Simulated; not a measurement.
# Formation energy and levels of the self-interstitial Cl_i (8-fold void) in SrCl2 (Fm-3m)

Charge states of Cl_i (8-fold void) in SrCl2 (Fm-3m), set against the band edges. Model: a cell of 54 host atoms with 1 Cl put in.

Main program and level: unnamed code; place-levels on PBEsol runs: charge-transition levels and formation energies with image-charge correction and potential alignment at the atomic sites.

This is a report of a sequence of runs, with most program output left out.

**1. The structure**

The cell holds 55 atoms: 18 Sr and 37 Cl. Cell: a = 9.769 Å, b = 14.653 Å, c = 14.653 Å, α = 60.0°, β = 60.0°, γ = 60.0°. It derives from SrCl2 (space group Fm-3m). Nearest the centre at fractional (0.250, 0.833, 0.167): Cl55 at 0.00 Å, Cl11 at 2.99 Å, Cl24 at 2.99 Å, Cl20 at 2.99 Å, Cl48 at 2.99 Å, Cl21 at 2.99 Å, Cl47 at 2.99 Å, Cl3 at 2.99 Å.

As a file:

```xyz
55
Lattice="0.0000 6.9077 6.9077 10.3615 0.0000 10.3615 10.3615 10.3615 0.0000" Properties=species:S:1:pos:R:3 pbc="T T T"
Sr    0.0000    0.0000    0.0000
Cl    5.1807    5.1807    5.1807
Cl    1.7269    1.7269    1.7269
Sr    3.4538    3.4538    0.0000
Cl    8.6346    8.6346    5.1807
Cl    5.1807    5.1807    1.7269
Sr    6.9077    6.9077    0.0000
Cl   12.0884   12.0884    5.1807
Cl    8.6346    8.6346    1.7269
Sr    3.4538    0.0000    3.4538
Cl    8.6346    5.1807    8.6346
Cl    5.1807    1.7269    5.1807
Sr    6.9077    3.4538    3.4538
Cl   12.0884    8.6346    8.6346
Cl    8.6346    5.1807    5.1807
Sr   10.3615    6.9077    3.4538
Cl   15.5422   12.0884    8.6346
Cl   12.0884    8.6346    5.1807
Sr    6.9077    0.0000    6.9077
Cl   12.0884    5.1807   12.0884
Cl    8.6346    1.7269    8.6346
Sr   10.3615    3.4538    6.9077
Cl   15.5422    8.6346   12.0884
Cl   12.0884    5.1807    8.6346
Sr   13.8153    6.9077    6.9077
Cl   18.9961   12.0884   12.0884
Cl   15.5422    8.6346    8.6346
Sr    0.0000    3.4538    3.4538
Cl    5.1807    8.6346    8.6346
Cl    1.7269    5.1807    5.1807
Sr    3.4538    6.9077    3.4538
Cl    8.6346   12.0884    8.6346
Cl    5.1807    8.6346    5.1807
Sr    6.9077   10.3615    3.4538
Cl   12.0884   15.5422    8.6346
Cl    8.6346   12.0884    5.1807
Sr    3.4538    3.4538    6.9077
Cl    8.6346    8.6346   12.0884
Cl    5.1807    5.1807    8.6346
Sr    6.9077    6.9077    6.9077
Cl   12.0884   12.0884   12.0884
Cl    8.6346    8.6346    8.6346
Sr   10.3615   10.3615    6.9077
Cl   15.5422   15.5422   12.0884
Cl   12.0884   12.0884    8.6346
Sr    6.9077    3.4538   10.3615
Cl   12.0884    8.6346   15.5422
Cl    8.6346    5.1807   12.0884
Sr   10.3615    6.9077   10.3615
Cl   15.5422   12.0884   15.5422
Cl   12.0884    8.6346   12.0884
Sr   13.8153   10.3615   10.3615
Cl   18.9961   15.5422   15.5422
Cl   15.5422   12.0884   12.0884
Cl   10.3615    3.4538   10.3615
```

Known beforehand: the electronic dielectric constant, 3.02, and the static one, 7.80, from a response run on this crystal (DFPT, PBEsol) at that run's own cell.

The cell's shortest repeat is 9.8 Å.

**2. Charge states**

Levels follow from differences of total energies between charge states, each relaxed by itself.

Each atom starts 0.05 Å or so off its site in a random direction: a symmetric start keeps its symmetry, and would miss off-centre moves and Jahn–Teller distortions. Forces are taken at one point at (¼, ¼, ¼). The cell holds 1 electron more than the neutral one, with a uniform background that keeps it neutral on the whole.

The sampling was tested on the host first: at the k-points planned (1x1x1 shifted 0.25 0.25 0.25) its energy lies 0.000 eV an atom from the dense-mesh value, under the bound of 0.02 eV set for this test; that bounds the host's error, not the defect's.

One of the inputs; charge, spin and start change from state to state.

Contents of qm1.relax/input.yaml:

```yaml
crystal:
  lattice:
    - [0.0, 3.45382961, 3.45382961]
    - [3.45382961, 0.0, 3.45382961]
    - [3.45382961, 3.45382961, 0.0]
  atoms:
    - { symbol: Sr, position: [0.0, 0.0, 0.0] }
    - { symbol: Cl, position: [0.75, 0.75, 0.75] }
    - { symbol: Cl, position: [0.25, 0.25, 0.25] }
  supercell: [2, 3, 3]
  defects:
    - { interstitial: { symbol: Cl, position: [0.25, 0.833333, 0.166667] } }
total_charge: -1
basis:
  ecutwfc: 420
  xc_grid: 2
hamiltonian:
  xc: pbesol
kpoints:
  mp_grid: { grid: [1, 1, 1], shift: [0.25, 0.25, 0.25] }
scf:
  occupations: { method: fixed }
  max_iter: 80
output:
  forces: true
  charged_corrections: { epsilon: 3.02, static_epsilon: 7.8 }
relax:
  f_tol: 0.02
  max_steps: 80
  random_displacement: { amplitude: 0.05, seed: 4984 }
checkpoint:
  write: "../qm1.relax.run"
  compress: false
  write_wavefunctions: true
  write_every: 100000
```

On the command line:

```console
$ dft run input.yaml --threads 4 --pin off --max-ram 7536MiB --backend cpu --events-out ev --progress --plain --runs-dir out
```

The relaxed structure is kept and the sampling changed to a 2×2×2 shifted mesh.

The run of this state that the levels use, under PBEsol:

Contents of qm1.point/input.yaml:

```yaml
crystal:
  checkpoint: "../qm1.relax.run"
  host: checkpoint
total_charge: -1
basis:
  ecutwfc: 420
  xc_grid: 2
hamiltonian:
  xc: pbesol
kpoints:
  mp_grid: { grid: [2, 2, 2], shift: [0.5, 0.5, 0.5] }
scf:
  occupations: { method: fermi_dirac, width: 0.01 }
  max_iter: 80
output:
  forces: true
  eigenvalues: true
  charged_corrections:
    epsilon: 3.02
    static_epsilon: 7.8
    defect_position: [0.25, 0.833333, 0.166667]
  eigenstates: { localisation: true }
  populations: true
  band_densities: [{ bands: [v1, v1] }, { bands: [c1, c1] }]
  write_density: true
  write_potential: true
  volumetric_format: npy
  elf: true
checkpoint:
  read: "../qm1.relax.run"
  write: "../qm1.point.run"
  compress: false
  write_wavefunctions: false
  write_every: 100000
```

Relaxations under PBEsol at one point at (¼, ¼, ¼); times on 4 threads of Arm Neoverse V1, shared host:

| charge | moment (μB) | occupations | outcome | steps | largest displacement against the far atoms (Å) | time |
| --- | --- | --- | --- | --- | --- | --- |
| −1 | 0 | fixed | converged | 4 | 0.21 | 67 s |
| 0 | 1 | fixed | converged | 10 | 0.18 | 9 min |
| +1 | 0 | fixed | not converged | - | - | 75 s |
| +1 | 0 | fermi-dirac | converged | 20 | 0.70 | 9 min |
| +1 | 2 | fixed | converged | 8 | 0.16 | 5.6 min |

Single points under PBEsol at a 2×2×2 shifted mesh; times on 4 threads of Arm Neoverse V1, shared host:

| charge | moment (μB) | occupations | outcome | time |
| --- | --- | --- | --- | --- |
| −1 | 0 | fermi-dirac | converged | 2 min |
| 0 | 1 | fermi-dirac | converged | 4.3 min |
| +1 | 0 | fermi-dirac | converged | 1.9 min |
| +1 | 2 | fermi-dirac | converged | 4.4 min |

Distances (Å) from Cl55 to the nearest atoms after relaxation with PBEsol:

| charge | moment (μB) | 1. | 2. | 3. | 4. | 5. | 6. |
| --- | --- | --- | --- | --- | --- | --- | --- |
| −1 | 0 | Cl 3.18 | Cl 3.18 | Cl 3.18 | Cl 3.18 | Cl 3.18 | Cl 3.18 |
| 0 | 1 | Cl 2.85 | Cl 2.86 | Cl 3.16 | Cl 3.16 | Cl 3.16 | Cl 3.16 |
| +1 | 0 | Cl 2.30 | Cl 2.30 | Cl 3.16 | Cl 3.16 | Cl 3.16 | Cl 3.17 |
| +1 | 2 | Cl 2.87 | Cl 2.88 | Cl 2.89 | Cl 2.90 | Cl 3.14 | Cl 3.14 |

**3. place-levels, PBEsol**

A charged cell interacts with its images and the background, and its potential has another zero than the host's. place-levels removes the first by a point-charge model, screened by the static dielectric constant since the ions have relaxed around the charge, and the second by comparing potentials at atoms far from the defect.

The host is a run of the defect-free crystal in the same cutoffs, grids and k-points, so that basis and sampling errors cancel in part in the differences. Its band edges come from a run of the primitive cell that searches the zone for them. The host is run in a cell of 27 atoms on a matching mesh. Chemical potentials are energies per atom of Cl (Cl2 molecule), run with the same functional and cutoff.

Contents of levels.point.yaml:

```yaml
host:
  run: host.point.run
  levels_from: { run: edges.point.run }
states: [qm1.point.run, q0_M1.point.run, qp1.point.run, qp1_M2.point.run]
geometry_from:
  qm1.point.run: qm1.relax.run
  q0_M1.point.run: q0_M1.relax.run
  qp1.point.run: qp1.relax_smeared.run
  qp1_M2.point.run: qp1_M2.relax.run
  host.point.run: host.relax.run
chemical_potentials:
  Cl:
    energy: -1060.711994
    dataset: "<sha256 of the dataset>"
epsilon: 3.02
static_epsilon: 7.8
vertical:
  - { from: qm1.point.run, to: qm1.point_neutral.run }
  - { from: qp1.point.run, to: qp1.point_neutral.run }
  - { from: qp1_M2.point.run, to: qp1_M2.point_neutral.run }
```

On the command line:

```console
$ dft place-levels levels.point.yaml -- --threads 4 --pin off --max-ram 7536MiB
```

Elapsed: 0.49 s, on 4 threads of Arm Neoverse V1, shared host.

Under PBEsol the gap is 5.25 eV, (+1/0) 0.61, (0/−1) 0.56 eV; the steps are inverted, so the lowest state changes at (+1/−1) 0.58 eV.

Levels between the charges placed, in eV above the valence top:

|  | gap (eV) | (+1/0) | (0/−1) |
| --- | --- | --- | --- |
| PBEsol | 5.25 | 0.61 | 0.56 |

Corrections by state:

| charge | moment (μB) | image terms and alignment (eV) | band filling (eV) | ε used | over the lowest of its charge, as the program ranks them, band filling apart (eV) |
| --- | --- | --- | --- | --- | --- |
| +1 | 0.0 | 0.324 | - | 7.80 | 0.000 |
| 0 | 1.0 | 0.000 | - | - | 0.000 |
| −1 | 0.0 | 0.016 | - | 7.80 | 0.000 |
| +1 | 2.0 | 0.323 | - | 7.80 | 0.713 |

The charged structures listed were also run neutral, and place-levels reads from each pair, by the potential or the spins, how wide the charge is by which they differ; that can be the carrier of either run.

| charge | rms radius (Å) | spread where it is widest against the cell (Å) | wide from (Å) | reading |
| --- | --- | --- | --- | --- |
| +1 | 2.8 | 2.61 | 2.07 | wide |
| −1 | 4.8 | 2.26 | 1.38 | wide |

The neutral runs of these pairs need not share the spin of the lowest neutral state, and very wide values only mean spread over the cell.

From the program's caveats on the states, each cut to its opening words:

- charge +1: it parts from the run at its places by a charge that spreads by about 2.6 Å along one vector (2.1 Å or more is wide), by its potential at epsilon 3.02, taken [...]
- charge +1: its alignment with the host at atomic sites is doubtful: the mean over the far sites moves by +0.0706 eV from their farther parts to their nearer, more than [...]
- charge 0 (1 μB): its alignment with the host at atomic sites is doubtful: the mean over the far sites moves by +0.0548 eV from their farther parts to their nearer, more than [...]
- charge −1: it parts from the run at its places by a charge that spreads by about 2.3 Å along one vector (1.4 Å or more is wide), by its potential at epsilon 3.02, taken [...]
- charge −1: its alignment with the host at atomic sites is doubtful: the mean over the far sites moves by +0.0969 eV from their farther parts to their nearer, more than [...]
- charge +1 (2 μB): it parts from the run at its places by a charge that spreads by about 2.1 Å along one vector (1.4 Å or more is wide), by its potential at epsilon 3.02, taken [...]

Chemical potentials of the elements' reference phases, run alike. Formation energies (elemental references), with the Fermi level at the valence top and at the conduction bottom (gap 5.25 eV):

| charge | at valence top (eV) | at conduction bottom (eV) | correction included (eV) |
| --- | --- | --- | --- |
| +1 | 0.69 | 5.94 | 0.32 |
| 0 | 1.29 | 1.29 | 0.00 |
| −1 | 1.85 | -3.40 | 0.02 |

```
Fermi level (eV)  lowest formation energy (eV)
            0.00                          0.69
            0.48                          1.16
            0.95                          0.90
            1.43                          0.42
            1.91                         -0.06
            2.39                         -0.54
            2.87                         -1.02
            3.34                         -1.49
            3.82                         -1.97
            4.30                         -2.45
            4.78                         -2.93
            5.25                         -3.40
```

**4. Placing the levels, r2SCAN**

r2SCAN on the same structure is run to see how far the result rests on the functional, though not on the errors that semilocal functionals share; the sampling changes too, to one point at (¼, ¼, ¼), so differences hold both changes.

qm1.r2scan/input.yaml, as its differences from qm1.point/input.yaml of step 2:

```diff
@@ -5,8 +5,8 @@
 basis:
-  ecutwfc: 420
+  ecutwfc: 500
   xc_grid: 2
 hamiltonian:
-  xc: pbesol
+  xc: r2scan
 kpoints:
-  mp_grid: { grid: [2, 2, 2], shift: [0.5, 0.5, 0.5] }
+  mp_grid: { grid: [1, 1, 1], shift: [0.25, 0.25, 0.25] }
 scf:
@@ -29,4 +29,3 @@
 checkpoint:
-  read: "../qm1.relax.run"
-  write: "../qm1.point.run"
+  write: "../qm1.r2scan.run"
   compress: false
```

The job ended after 58 s (4 threads; peak memory 3.1 GiB).

Contents of levels.r2scan.yaml:

```yaml
host:
  run: host.r2scan.run
states: [qm1.r2scan.run, q0_M1.r2scan.run, qp1.r2scan.run, qp1_M2.r2scan.run]
geometry_from:
  qm1.r2scan.run: qm1.relax.run
  q0_M1.r2scan.run: q0_M1.relax.run
  qp1.r2scan.run: qp1.relax_smeared.run
  qp1_M2.r2scan.run: qp1_M2.relax.run
  host.r2scan.run: host.relax.run
chemical_potentials:
  Cl:
    energy: -1083.517615
    dataset: "<sha256 of the dataset>"
```

On the command line:

```console
$ dft place-levels levels.r2scan.yaml -- --threads 4 --pin off --max-ram 7536MiB
```

It took 0.26 s on 4 threads.

Under r2SCAN the gap is 5.97 eV, (+1/0) 0.44, (0/−1) 0.71 eV; the stage before (PBEsol, at other k-points) gave a gap of 5.25 eV and levels within 0.16 eV of these.

**5. What a wrong or other choice does**

The levels are placed again with one choice changed, to see how much they rest on it.

levels.try0.yaml is levels.point.yaml with these lines changed:

```diff
-epsilon: 3.02
-static_epsilon: 7.8
+epsilon: 500.0
+static_epsilon: 500.0
```

On the command line:

```console
$ dft place-levels levels.try0.yaml -- --threads 4 --pin off --max-ram 7536MiB
```

Run time: 0.47 s. Hardware: 4 threads of Arm Neoverse V1, shared host.

The change: a very large dielectric constant, which removes the point-charge term and changes the alignment.

Levels in eV above the valence top; the changed ones are not the defect's:

|  | gap (eV) | (+1/0) | (0/−1) |
| --- | --- | --- | --- |
| changed | 5.25 | 0.76 | 0.41 |
| as set up | 5.25 | 0.61 | 0.56 |

The largest shift is 0.15 eV.

**6. The ladder**

Levels between neighbouring charges, in eV above each run's own valence top:

|  | gap (eV) | (+1/0) | (0/−1) | CPU time a state at this stage (restarts are quicker than cold starts) |
| --- | --- | --- | --- | --- |
| PBEsol, 2×2×2 shifted mesh | 5.25 | 0.61 | 0.56 | 12 min |
| r2SCAN on PBEsol structures, (¼, ¼, ¼) | 5.97 | 0.44 | 0.71 | 7.7 min |

**7. What came out**

```
gap of the host                                                             : 5.25 eV (PBEsol)
level (plus 1/0)                                                            : 0.61 eV above the valence top, not a change between lowest states
level (0/minus 1)                                                           : 0.56 eV above the valence top, not a change between lowest states
level (plus 1/minus 1)                                                      : 0.58 eV above the valence top
lowest of the charges placed, just above the valence top (0.02 eV)          : +1
lowest of the charges placed, just below the conduction bottom (0.02 eV)    : −1
lowest formation energy at mid-gap of the charges run, elemental references : -0.78 eV
```

In words: Of the charges placed (−1, 0 and +1), the lowest changes at 0.58 eV (+1/−1) above the valence top, in a gap of 5.25 eV. (+1/−1) passes over charge 0, which lies 0.02 eV above the two there; a lower structure or spin state of it, if missed, would change that. Charges above +1 and below −1 were not placed, so these runs say nothing of levels that involve them. States placed: +1 at 0 μB and 2 μB; 0 at 1 μB; −1 at 0 μB. Other spin states or structures, where not listed, weren't placed. The program doubts the alignment of potentials for at least one state, a sign that the cell is small. What this leaves open: PBEsol makes the gap too small and tends to spread out bound carriers; where a gas molecule sets a chemical potential or the host's formation energy, its binding is uncorrected.

[Logs are printed without paths, hosts, clocks, repeated set-up lines and the standing remarks that a program may print on its own settings, such as how far it seeks lower states.]

[Hosts, paths, dates, database ids (printed as entryN), source tags and the programs' standing remarks are cut or masked in the printed files.]

[Where a table of states has a column of steps, it counts the stored structures, which are thinned; the runs took as many ionic steps or more.]

[A defect's name tells the site on which it was built; relaxed atoms can leave that site.]

[For some hosts the program warned that the k-mesh of the response run may be too coarse for force constants and the static dielectric constant; such warnings are not shown here.]
